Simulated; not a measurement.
**V_O (site 2) (−1) in a 56-atom cell of K2MoO4 (C2/m)**

How does the lattice of K2MoO4 (C2/m) respond to V_O (site 2) at charge −1, and which states lie at the filling edge? The model is a cell of 56 host atoms with 1 O taken out.

Program: an electronic-structure code. Level of theory: plane-wave PAW DFT, PBEsol and r2SCAN; relaxation and single points of a defect supercell at fixed charge in a uniform background. Results are calculated unless marked as measured.

**1. The starting structure**

The cell holds 55 atoms: 16 K, 8 Mo and 31 O. Cell: a = 9.638 Å, b = 11.282 Å, c = 13.703 Å, α = 44.1°, β = 91.4°, γ = 81.4°. It derives from K2MoO4 (space group C2/m). Nearest the centre at fractional (0.637, 0.725, 0.363): Mo23 at 1.77 Å, K15 at 2.65 Å, K11 at 2.75 Å, O36 at 2.90 Å, O29 at 2.90 Å, O54 at 2.94 Å, K5 at 3.19 Å, K8 at 3.19 Å. The cell carries charge −1.

Known beforehand: the electronic dielectric constant, (2.71, 2.75, 2.72), and the static one, principal values (5.40, 6.49, 13.84), from a response run on this crystal (DFPT, PBEsol) at that run's own cell.

The cell's shortest repeat is 9.6 Å.

Spin is on, and the cell's moment is fixed at 1 μB.

**2. Relaxation, PBEsol**

Each atom starts 0.05 Å or so off its site in a random direction: a symmetric start keeps its symmetry, and would miss off-centre moves and Jahn–Teller distortions. Forces are taken at one point at (¼, ¼, ¼). The cell holds 1 electron more than the neutral one, with a uniform background that keeps it neutral on the whole. The electron count is odd, so at least one spin is unpaired; this run locks the moment at 1 μB.

qm1_M1.relax/input.yaml

```yaml
crystal:
  lattice:
    - [-3.24276049, 6.0559037, 6.76040207]
    - [9.04886798, 0.0, 6.73828767]
    - [12.29162847, 6.0559037, -0.0221144]
  atoms:
    - { symbol: K, position: [0.13761593, 0.62723073, 0.36238407] }
    - { symbol: K, position: [0.13761593, 0.62723073, 0.86238407] }
    - { symbol: K, position: [0.63761593, 0.12723073, 0.36238407] }
    - { symbol: K, position: [0.63761593, 0.12723073, 0.86238407] }
    - { symbol: K, position: [0.36238407, 0.87276927, 0.13761593] }
    - { symbol: K, position: [0.36238407, 0.87276927, 0.63761593] }
    - { symbol: K, position: [0.86238407, 0.37276927, 0.13761593] }
    - { symbol: K, position: [0.86238407, 0.37276927, 0.63761593] }
    - { symbol: K, position: [0.20372179, 0.04731594, 0.29627821] }
    - { symbol: K, position: [0.20372179, 0.04731594, 0.79627821] }
    - { symbol: K, position: [0.70372179, 0.54731594, 0.29627821] }
    - { symbol: K, position: [0.70372179, 0.54731594, 0.79627821] }
    - { symbol: K, position: [0.29627821, 0.45268406, 0.20372179] }
    - { symbol: K, position: [0.29627821, 0.45268406, 0.70372179] }
    - { symbol: K, position: [0.79627821, 0.95268406, 0.20372179] }
    - { symbol: K, position: [0.79627821, 0.95268406, 0.70372179] }
    - { symbol: Mo, position: [0.47504714, 0.29941831, 0.02495286] }
    - { symbol: Mo, position: [0.47504714, 0.29941831, 0.52495286] }
    - { symbol: Mo, position: [0.97504714, 0.79941831, 0.02495286] }
    - { symbol: Mo, position: [0.97504714, 0.79941831, 0.52495286] }
    - { symbol: Mo, position: [0.02495286, 0.20058169, 0.47504714] }
    - { symbol: Mo, position: [0.02495286, 0.20058169, 0.97504714] }
    - { symbol: Mo, position: [0.52495286, 0.70058169, 0.47504714] }
    - { symbol: Mo, position: [0.52495286, 0.70058169, 0.97504714] }
    - { symbol: O, position: [0.41436176, 0.51096924, 0.34694589] }
    - { symbol: O, position: [0.41436176, 0.51096924, 0.84694589] }
    - { symbol: O, position: [0.91436176, 0.01096924, 0.34694589] }
    - { symbol: O, position: [0.91436176, 0.01096924, 0.84694589] }
    - { symbol: O, position: [0.34694589, 0.72772311, 0.41436176] }
    - { symbol: O, position: [0.34694589, 0.72772311, 0.91436176] }
    - { symbol: O, position: [0.84694589, 0.22772311, 0.41436176] }
    - { symbol: O, position: [0.84694589, 0.22772311, 0.91436176] }
    - { symbol: O, position: [0.08563824, 0.98903076, 0.15305411] }
    - { symbol: O, position: [0.08563824, 0.98903076, 0.65305411] }
    - { symbol: O, position: [0.58563824, 0.48903076, 0.15305411] }
    - { symbol: O, position: [0.58563824, 0.48903076, 0.65305411] }
    - { symbol: O, position: [0.15305411, 0.77227689, 0.08563824] }
    - { symbol: O, position: [0.15305411, 0.77227689, 0.58563824] }
    - { symbol: O, position: [0.65305411, 0.27227689, 0.08563824] }
    - { symbol: O, position: [0.65305411, 0.27227689, 0.58563824] }
    - { symbol: O, position: [0.13656592, 0.22467252, 0.36343408] }
    - { symbol: O, position: [0.13656592, 0.22467252, 0.86343408] }
    - { symbol: O, position: [0.63656592, 0.72467252, 0.86343408] }
    - { symbol: O, position: [0.36343408, 0.27532748, 0.13656592] }
    - { symbol: O, position: [0.36343408, 0.27532748, 0.63656592] }
    - { symbol: O, position: [0.86343408, 0.77532748, 0.13656592] }
    - { symbol: O, position: [0.86343408, 0.77532748, 0.63656592] }
    - { symbol: O, position: [0.47534799, 0.14239928, 0.02465201] }
    - { symbol: O, position: [0.47534799, 0.14239928, 0.52465201] }
    - { symbol: O, position: [0.97534799, 0.64239928, 0.02465201] }
    - { symbol: O, position: [0.97534799, 0.64239928, 0.52465201] }
    - { symbol: O, position: [0.02465201, 0.35760072, 0.47534799] }
    - { symbol: O, position: [0.02465201, 0.35760072, 0.97534799] }
    - { symbol: O, position: [0.52465201, 0.85760072, 0.47534799] }
    - { symbol: O, position: [0.52465201, 0.85760072, 0.97534799] }
  host:
    repeats: [1, 1, 1]
    atoms:
      - { symbol: K, position: [0.13761593, 0.62723073, 0.36238407] }
      - { symbol: K, position: [0.13761593, 0.62723073, 0.86238407] }
      # ... 54 more atoms of the perfect host
total_charge: -1
basis:
  ecutwfc: 420
  xc_grid: 2
hamiltonian:
  xc: pbesol
kpoints:
  mp_grid: { grid: [1, 1, 1], shift: [0.25, 0.25, 0.25] }
magnetization:
  spin_polarized: true
  initial_magnetization: 1
  spin_locking: { lock_magnetization: hard }
scf:
  occupations: { method: fixed }
  max_iter: 60
output:
  forces: true
  charged_corrections:
    epsilon: [2.71, 2.75, 2.72]
    static_epsilon: [[6.43, 0.0, -0.24], [0.0, 13.84, 0.0], [-0.24, 0.0, 5.46]]
    defect_position: [0.636566, 0.724673, 0.363434]
relax:
  f_tol: 0.02
  max_steps: 80
  random_displacement: { amplitude: 0.05, seed: 2632 }
checkpoint:
  write: "../qm1_M1.relax.run"
  compress: false
  write_wavefunctions: true
  write_every: 100000
```

Launch:

```bash
> dft run input.yaml --threads 4 --pin off --max-ram 7536MiB --backend cpu --events-out ev --progress --plain --runs-dir out
```

Numbers of over 12 decimals in the logs are rounded to 6 here.

The program printed:

```text
[... repeated set-up lines and file paths are left out, and long positions are rounded to six places ...]
Engine: dft, aarch64-unknown-linux-gnu
Pseudopotentials: kind: paw
Pseudopotential: K, paw, valence charge 9, recommended cutoff 420 eV (normal), K.paw
Pseudopotential: Mo, paw, valence charge 14, recommended cutoff 420 eV (normal), Mo.paw
Pseudopotential: O, paw, valence charge 6, recommended cutoff 420 eV (normal), O.paw
Functional definition: PBEsol
  exchange = pbesol_x
  correlation = pbesol_c
Crystal: 55 atoms, lattice volume = 1005.578 Å³
Basis set: ecut = 420 eV, 19613 PW (Γ), exchange–correlation on 144×160×192 points (8 copies of the dense FFT grid, shifted against one another)
Bands: 277, of which v1, the nominal top of the filled ones, is band 222 counted from 1 (221 counted from 0)
Symmetry: 1 space group operations
k-points: 1
Non-local potential: K, projectors of the file, l = 0: 3, l = 1: 2, l = 2: 2
Non-local potential: Mo, projectors of the file, l = 0: 3, l = 1: 2, l = 2: 2, l = 3: 1
Non-local potential: O, projectors of the file, l = 0: 2, l = 1: 2, l = 2: 1
PAW form: soft (Blöchl's): semilocal exchange-correlation on the pseudo side does not see the compensation charge
PAW frozen core: K, regenerated for the run's functional, and the local potential with it (the file was generated under x = pbe(κ = 0.804, μ = 0.219515), c = pbe(β = 0.066725))
PAW frozen core: Mo, regenerated for the run's functional, and the local potential with it (the file was generated under x = pbe(κ = 0.804, μ = 0.219515), c = pbe(β = 0.066725))
PAW frozen core: O, regenerated for the run's functional, and the local potential with it (the file was generated under x = pbe(κ = 0.804, μ = 0.219515), c = pbe(β = 0.066725))
PAW one-centre angular grid: K, 110 points (default); XC on 64 Gauss nodes
PAW one-centre angular grid: Mo, 590 points (default); XC on 64 Gauss nodes
PAW one-centre angular grid: O, 110 points (default); XC on 64 Gauss nodes
Initial density: superposition of atomic densities (chi_scale 0.1, normalization cell, long waves kept (reshape's long-wave potential 0.25 eV rms))
Starting moments: Σ|m| = 1 μB on 55 of 55 sites
Initial wavefunctions: pseudopotential atomic-orbital guess
Functional: x = pbesol(κ = 0.804, μ = 0.123457), c = pbesol(β = 0.046)
SCF iter   1: F=—  HF=-80910.481806 eV  |F-HF|=—  |Δ(HF+E_count)|=         —  Δρ=4.95e-2 (↑4.92e-2 ↓4.95e-2)  dr2=2.33e2  dr2_m=2.45e-2  M=1.000 μB ∫|m|=1.015 μB  β_m=0.30  ethr=3.10e-3  ⟨swp⟩=6.0  Hψ=1636  notcnv=0  defer=106
preconditioner: auto → Resta (q_TF=auto, 2.380 Å⁻¹)  ε∞=3.4  [insulator: Δε(μ)=0.175 eV  Ē_g=14.167 eV  n_scr=232 (ndim 8)  ℏωp=21.8 eV  f_vac=0.002  ε∞_Penn≈3.4]
spin=Collinear: Resta preconditioning applied to the charge; magnetization (m = ρ↑ − ρ↓) channel mixes plain (no charge-response kernel on spin).
SCF iter   2: F=—  HF=-80863.304197 eV  |F-HF|=—  |Δ(HF+E_count)|=    4.72e1  Δρ=2.55e-2 (↑2.55e-2 ↓2.52e-2)  dr2=5.06e1  dr2_m=1.75e-1  M=1.000 μB ∫|m|=1.067 μB  β_m=0.39  ethr=3.10e-3  ⟨swp⟩=4.0  Hψ=1279  notcnv=0  defer=106
SCF iter   3: F=—  HF=-80850.771101 eV  |F-HF|=—  |Δ(HF+E_count)|=    1.25e1  Δρ=1.71e-2 (↑1.71e-2 ↓1.10e-2)  dr2=1.18e1  dr2_m=3.54e-1  M=1.000 μB ∫|m|=1.097 μB  β_m=0.43  ethr=3.10e-3  ⟨swp⟩=5.5  Hψ=1778  notcnv=0  defer=103
SCF iter   4: F=—  HF=-80849.558793 eV  |F-HF|=—  |Δ(HF+E_count)|=    1.21e0  Δρ=1.16e-2 (↑1.16e-2 ↓7.25e-3)  dr2=6.70e0  dr2_m=1.52e-1  M=1.000 μB ∫|m|=1.080 μB  β_m=0.41  ethr=2.67e-3  ⟨swp⟩=4.0  Hψ=1077  notcnv=0  defer=100
SCF iter   5: F=—  HF=-80848.748636 eV  |F-HF|=—  |Δ(HF+E_count)|=   8.10e-1  Δρ=1.02e-2 (↑1.02e-2 ↓3.79e-3)  dr2=2.71e0  dr2_m=1.92e-1  M=1.000 μB ∫|m|=1.139 μB  β_m=0.57  ethr=1.51e-3  ⟨swp⟩=2.0  Hψ=663  notcnv=0  defer=103
SCF iter   6: F=—  HF=-80848.793801 eV  |F-HF|=—  |Δ(HF+E_count)|=   4.52e-2  Δρ=7.34e-3 (↑7.34e-3 ↓3.15e-3)  dr2=2.32e0  dr2_m=7.50e-2  M=1.000 μB ∫|m|=1.092 μB  β_m=0.48  ethr=6.11e-4  ⟨swp⟩=4.0  Hψ=1233  notcnv=0  defer=106
SCF iter   7: F=—  HF=-80848.579041 eV  |F-HF|=—  |Δ(HF+E_count)|=   2.15e-1  Δρ=7.73e-3 (↑7.73e-3 ↓1.95e-3)  dr2=1.38e0  dr2_m=1.20e-1  M=1.000 μB ∫|m|=1.115 μB  β_m=0.46  ethr=5.23e-4  ⟨swp⟩=3.5  Hψ=655  notcnv=0  defer=105
SCF iter   8: F=—  HF=-80848.606778 eV  |F-HF|=—  |Δ(HF+E_count)|=   2.77e-2  Δρ=8.62e-3 (↑8.62e-3 ↓1.07e-3)  dr2=2.08e0  dr2_m=1.60e-1  M=1.000 μB ∫|m|=1.146 μB  β_m=0.38  ethr=3.12e-4  ⟨swp⟩=2.0  Hψ=666  notcnv=0  defer=106
SCF iter   9: F=—  HF=-80848.525446 eV  |F-HF|=—  |Δ(HF+E_count)|=   8.13e-2  Δρ=6.57e-3 (↑6.57e-3 ↓6.19e-4)  dr2=1.23e0  dr2_m=9.58e-2  M=1.000 μB ∫|m|=1.111 μB  β_m=0.65  ethr=3.12e-4  ⟨swp⟩=2.5  Hψ=465  notcnv=0  defer=107
SCF iter  10: F=—  HF=-80848.535395 eV  |F-HF|=—  |Δ(HF+E_count)|=   9.95e-3  Δρ=4.64e-3 (↑4.64e-3 ↓5.51e-4)  dr2=6.22e-1  dr2_m=5.00e-2  M=1.000 μB ∫|m|=1.117 μB  β_m=0.64  ethr=2.78e-4  ⟨swp⟩=4.5  Hψ=1410  notcnv=0  defer=105
SCF iter  11: F=—  HF=-80848.546837 eV  |F-HF|=—  |Δ(HF+E_count)|=   1.14e-2  Δρ=6.37e-3 (↑6.37e-3 ↓5.66e-4)  dr2=1.11e0  dr2_m=8.89e-2  M=1.000 μB ∫|m|=1.114 μB  β_m=0.41  ethr=1.40e-4  ⟨swp⟩=4.5  Hψ=549  notcnv=0  defer=109
SCF iter  12: F=—  HF=-80848.518302 eV  |F-HF|=—  |Δ(HF+E_count)|=   2.85e-2  Δρ=4.33e-3 (↑4.33e-3 ↓2.70e-4)  dr2=5.04e-1  dr2_m=4.29e-2  M=1.000 μB ∫|m|=1.100 μB  β_m=0.36  ethr=1.40e-4  ⟨swp⟩=3.0  Hψ=609  notcnv=0  defer=105
SCF iter  13: F=—  HF=-80848.507183 eV  |F-HF|=—  |Δ(HF+E_count)|=   1.11e-2  Δρ=1.99e-3 (↑1.99e-3 ↓2.12e-4)  dr2=1.17e-1  dr2_m=9.31e-3  M=1.000 μB ∫|m|=1.083 μB  β_m=0.60  ethr=1.14e-4  ⟨swp⟩=2.5  Hψ=463  notcnv=0  defer=104
SCF iter  14: F=—  HF=-80848.527117 eV  |F-HF|=—  |Δ(HF+E_count)|=   1.99e-2  Δρ=6.23e-3 (↑6.23e-3 ↓3.57e-4)  dr2=1.10e0  dr2_m=8.77e-2  M=1.000 μB ∫|m|=1.110 μB  β_m=0.42  ethr=2.63e-5  ⟨swp⟩=8.5  Hψ=651  notcnv=0  defer=107  recentre
SCF iter  15: F=—  HF=-80848.505965 eV  |F-HF|=—  |Δ(HF+E_count)|=   2.12e-2  Δρ=5.16e-4 (↑5.16e-4 ↓9.76e-5)  dr2=5.50e-3  dr2_m=6.07e-4  M=1.000 μB ∫|m|=1.077 μB  β_m=0.50  ethr=2.63e-5  ⟨swp⟩=6.0  Hψ=633  notcnv=0  defer=107
SCF iter  16: F=—  HF=-80848.506093 eV  |F-HF|=—  |Δ(HF+E_count)|=   1.28e-4  Δρ=3.68e-4 (↑3.68e-4 ↓1.04e-4)  dr2=3.27e-3  dr2_m=3.07e-4  M=1.000 μB ∫|m|=1.078 μB  β_m=0.48  ethr=1.24e-6  ⟨swp⟩=4.0  Hψ=770  notcnv=0  defer=107
SCF iter  17: F=—  HF=-80848.506070 eV  |F-HF|=—  |Δ(HF+E_count)|=   2.38e-5  Δρ=2.27e-4 (↑2.27e-4 ↓4.99e-5)  dr2=1.43e-3  dr2_m=1.10e-4  M=1.000 μB ∫|m|=1.079 μB  β_m=0.44  ethr=7.38e-7  ⟨swp⟩=3.5  Hψ=654  notcnv=0  defer=107
[...]
relax step   5: F+E_penalty+E_count = -80850.09495814 eV  Δ(F+E_penalty+E_count) = -3.809e-2 eV  max|allowed force component| = 5.532e-2 eV/Å  Δτ_max = 0.0847 Å  (21 SCF iters, accepted)
relax step   6: F+E_penalty+E_count = -80850.09712181 eV  Δ(F+E_penalty+E_count) = -2.164e-3 eV  max|allowed force component| = 3.554e-2 eV/Å  Δτ_max = 0.0772 Å  (19 SCF iters, accepted)
relax step   7: F+E_penalty+E_count = -80850.09843570 eV  Δ(F+E_penalty+E_count) = -1.314e-3 eV  max|allowed force component| = 9.934e-2 eV/Å  Δτ_max = 0.0536 Å  (18 SCF iters, accepted)
relax step   8: F+E_penalty+E_count = -80850.09907718 eV  Δ(F+E_penalty+E_count) = -6.415e-4 eV  max|allowed force component| = 1.034e-1 eV/Å  Δτ_max = 0.0282 Å  (17 SCF iters, dr2 threshold 4.07e-6 eV, accepted)
relax step   9: F+E_penalty+E_count = -80850.09911392 eV  Δ(F+E_penalty+E_count) = -3.674e-5 eV  max|allowed force component| = 2.775e-2 eV/Å  Δτ_max = 0.0233 Å  (14 SCF iters, dr2 threshold 1.07e-5 eV, accepted)
relax step  10: F+E_penalty+E_count = -80850.09953080 eV  Δ(F+E_penalty+E_count) = -4.169e-4 eV  max|allowed force component| = 2.758e-2 eV/Å  Δτ_max = 0.0210 Å  (16 SCF iters, accepted)
relax step  11: F+E_penalty+E_count = -80850.09972658 eV  Δ(F+E_penalty+E_count) = -1.958e-4 eV  max|allowed force component| = 2.491e-2 eV/Å  Δτ_max = 0.0111 Å  (15 SCF iters, accepted)
relax step  12: F+E_penalty+E_count = -80850.09978587 eV  Δ(F+E_penalty+E_count) = -5.929e-5 eV  max|allowed force component| = 1.267e-2 eV/Å  Δτ_max = 0.0043 Å  (10 SCF iters, dr2 threshold 5.06e-7 eV, accepted)
iter 1 solved again at ethr=1.01e-11 eV; its pass at ethr=3.10e-3 eV (dr2=4.48e-8 eV) is discarded
SCF iter   1: F=—  HF=-80850.099786 eV  |F-HF|=—  |Δ(HF+E_count)|=         —  Δρ=1.14e-6 (↑1.14e-6 ↓7.95e-7)  dr2=4.41e-8  dr2_m=1.83e-9  M=1.000 μB ∫|m|=1.084 μB  β_m=0.30  ethr=1.01e-11  ⟨swp⟩=1.0  Hψ=1350  notcnv=0  defer=78
SCF iter   2: F=—  HF=-80850.099786 eV  |F-HF|=—  |Δ(HF+E_count)|=   1.54e-8  Δρ=7.43e-6 (↑7.43e-6 ↓5.63e-7)  dr2=1.55e-6  dr2_m=1.25e-7  M=1.000 μB ∫|m|=1.084 μB  β_m=0.19  ethr=9.96e-12  ⟨swp⟩=3.0  Hψ=1007  notcnv=0  recentre
SCF iter   3: F=—  HF=-80850.099786 eV  |F-HF|=—  |Δ(HF+E_count)|=   8.70e-9  Δρ=4.45e-6 (↑4.45e-6 ↓6.00e-7)  dr2=5.67e-7  dr2_m=4.40e-8  M=1.000 μB ∫|m|=1.084 μB  β_m=0.14  ethr=9.96e-12  ⟨swp⟩=2.0  Hψ=595  notcnv=0  defer=78
SCF iter   4: F=-80850.099786 eV  HF=-80850.099786 eV  |F-HF|=2.02e-9  |Δ(HF+E_count)|=   1.14e-9  Δρ=5.20e-7 (↑5.20e-7 ↓3.96e-7)  dr2=1.15e-8  dr2_m=3.59e-10  M=1.000 μB ∫|m|=1.084 μB  ethr=9.96e-12  ⟨swp⟩=1.0  Hψ=1040  notcnv=0
SCF 13 converged in 4 iterations: F = -80850.099786 eV  dr2 = 1.15e-8
relax step  13: F+E_penalty+E_count = -80850.09978589 eV  Δ(F+E_penalty+E_count) = -1.995e-8 eV  max|allowed force component| = 1.281e-2 eV/Å  Δτ_max = 0.0000 Å  (4 SCF iters, accepted)
NSCF: frozen V_eff on 1 k-points
the band table was solved once a step of the walk had ended and its energy, with any forces and stress, was formed, with the checks that follow a solve (2292 applications of the Hamiltonian). They found nothing against the state; [...]
SCF converged after 4 iterations
Magnetization: 1.0000 μB (222.0000 up, 221.0000 down)
Absolute magnetization: 1.0897 μB (∫|ρ↑−ρ↓|, with the PAW one-centre terms)
Spin contamination: 0.0017 ħ² per cell (⟨S²⟩ above its minimum at these occupations)
Per-site moments (μB) at R_I (Å): [(0.000658952, 1.118132), (0.000731179, 1.105141), (0.00104217, 1.070119), [... 52 left out ...]
Free energy (F): -80850.099786 eV
Harris-Foulkes:  -80850.099786 eV  (|F-HF|=2.02e-9)
Internal energy: -80850.099786 eV  (E = F + TS)
E sigma→0 (E₀):  -80850.099786 eV
Fermi energy:    7.801794 (↑ 7.801794, ↓ 6.374255) eV
--- Per-component energies (eV) ---
  E_band       = -4226.705109
  E_kinetic    = 12980.902203
  E_local      = -36221.704892  (includes V_loc(G=0)·N_el)
  E_nonlocal   = 2861.505301
  E_hartree    = 13104.121118
  E_xc         = -5845.800168
  E_vxc        = -7332.252695  (∫ρ·V_xc dr)
  E_paw        = -42049.581338  (= ΣΔE_a)
  E_vpaw       = -2723.473494  (= ΣTr[D̂ρ^β])
  E_aug_tail   = 0.076125  (compensation charges beyond the density's cutoff)
  E_ewald      = -25684.112617
  E_core_change = 4.494482  (= ΣΔE_core)
  E_smearing   = -0.000000  (= −TS)
  E_closure    = -0.000000  (closes the sum)
  E_deformation_potential = -12.972545  (in the stress; not in F)
  Σ components = -80850.099786   (vs F -80850.099786, Δ=0.00e0)
--- Forces (eV/Å), atoms counted from 1 ---
  atom   1  K     -0.00001207    -0.00164534     0.00006736
  atom   2  K     -0.00039052     0.00083383     0.00027634
  [... 2 atoms left out ...]
  atom   5  K     -0.00106148    -0.00098589     0.00018674
  [... 2 atoms left out ...]
  atom   8  K     -0.00216816     0.00146940     0.00079404
  [... 2 atoms left out ...]
  atom  11  K      0.00185404    -0.00018237     0.00183637
  [... 3 atoms left out ...]
  atom  15  K     -0.00204360     0.00040081    -0.00031787
  [... 7 atoms left out ...]
  atom  23  Mo     0.01281345    -0.00889280    -0.00379013
  [... 5 atoms left out ...]
  atom  29  O     -0.00354037     0.00280567     0.00119579
  [... 6 atoms left out ...]
  atom  36  O     -0.00177960     0.00255764    -0.00153780
  [... 11 atoms left out ...]
  atom  48  O      0.00283859    -0.00007149     0.00216856
  [... 2 atoms left out ...]
  atom  51  O     -0.00095748    -0.00192379    -0.00166051
  [... 2 atoms left out ...]
  atom  54  O     -0.00231952     0.00322749     0.00244688
  [... 1 atom left out ...]
  max |Σ_I F_I| component: 3.80e-5 eV/Å
--- Charged-cell corrections in eV (Makov–Payne, q = -1.000 e, ε = [[6.430, 0.000, -0.240], [0.000, 13.840, 0.000], [-0.240, 0.000, 5.460]]) ---
  F (periodic)     = -80850.099786  (uncorrected; the corrections below are reported, never added to it)
  E_corr1          = +0.250368  (monopole, q²α_M/2ε̄L, of the cell on which ε is isotropic)
  F Makov-Payne    = -80849.849418  (F + E_corr1; no measured alignment; for a localised charge, not one spread in a band: unchecked)
  no potential alignment in this run, which stands beside a crystal: run the host's input off dft write-host-input, and read the two finished runs by dft place-levels (neither reads a slab, a wire or a sheet, whose cell leaves a vacuum)
--- Band table (eV) ---
  k-point 0 ↑: bands = ["-56.7144", "-56.6593", "-56.6486", "-56.6436", [... 269 left out ...] "11.7794", "11.8368", "11.8981", "11.9330"]
  k-point 0 ↓: bands = ["-56.6985", "-56.6033", "-56.5999", "-56.5980", [... 269 left out ...] "11.7946", "11.8499", "11.9093", "11.9440"]
--- Relaxed structure (13 steps of the walk, 12 accepted, 0 SCFs on fresh bases) ---
  F+E_penalty+E_count = -80850.09978589 eV   max|allowed force component| = 1.281e-2 eV/Å
  atoms:
    - { symbol: K, position: [0.143606, 0.626936, 0.364649] }
    - { symbol: K, position: [0.135103, 0.628723, 0.860147] }
    [... 2 atoms left out ...]
    - { symbol: K, position: [0.354516, 0.882965, 0.128113] }
    [... 2 atoms left out ...]
    - { symbol: K, position: [0.866971, 0.368588, 0.642876] }
    [... 2 atoms left out ...]
    - { symbol: K, position: [0.701434, 0.542357, 0.298374] }
    [... 3 atoms left out ...]
    - { symbol: K, position: [0.792056, 0.951938, 0.207345] }
    [... 7 atoms left out ...]
    - { symbol: Mo, position: [0.517709, 0.706902, 0.482683] }
    [... 5 atoms left out ...]
    - { symbol: O, position: [0.355697, 0.753895, 0.384997] }
    [... 6 atoms left out ...]
    - { symbol: O, position: [0.604102, 0.486846, 0.645668] }
    [... 11 atoms left out ...]
    - { symbol: O, position: [0.477303, 0.144877, 0.019813] }
    [... 2 atoms left out ...]
    - { symbol: O, position: [0.981682, 0.638060, 0.526161] }
    [... 2 atoms left out ...]
    - { symbol: O, position: [0.528142, 0.855255, 0.492705] }
    [... 1 atom left out ...]
```

Wall time 9.3 min (4 threads of Arm Neoverse V1, shared host); peak memory 3.2 GiB.

(Continued in part 2 of 2.)

[Logs are printed without paths, hosts, clocks, repeated set-up lines and the standing remarks that a program may print on its own settings, such as how far it seeks lower states.]

[Hosts, paths, dates, database ids (printed as entryN), source tags and the programs' standing remarks are cut or masked in the printed files.]

[A defect's name tells the site on which it was built; relaxed atoms can leave that site.]

[For some hosts the program warned that the k-mesh of the response run may be too coarse for force constants and the static dielectric constant; such warnings are not shown here.]
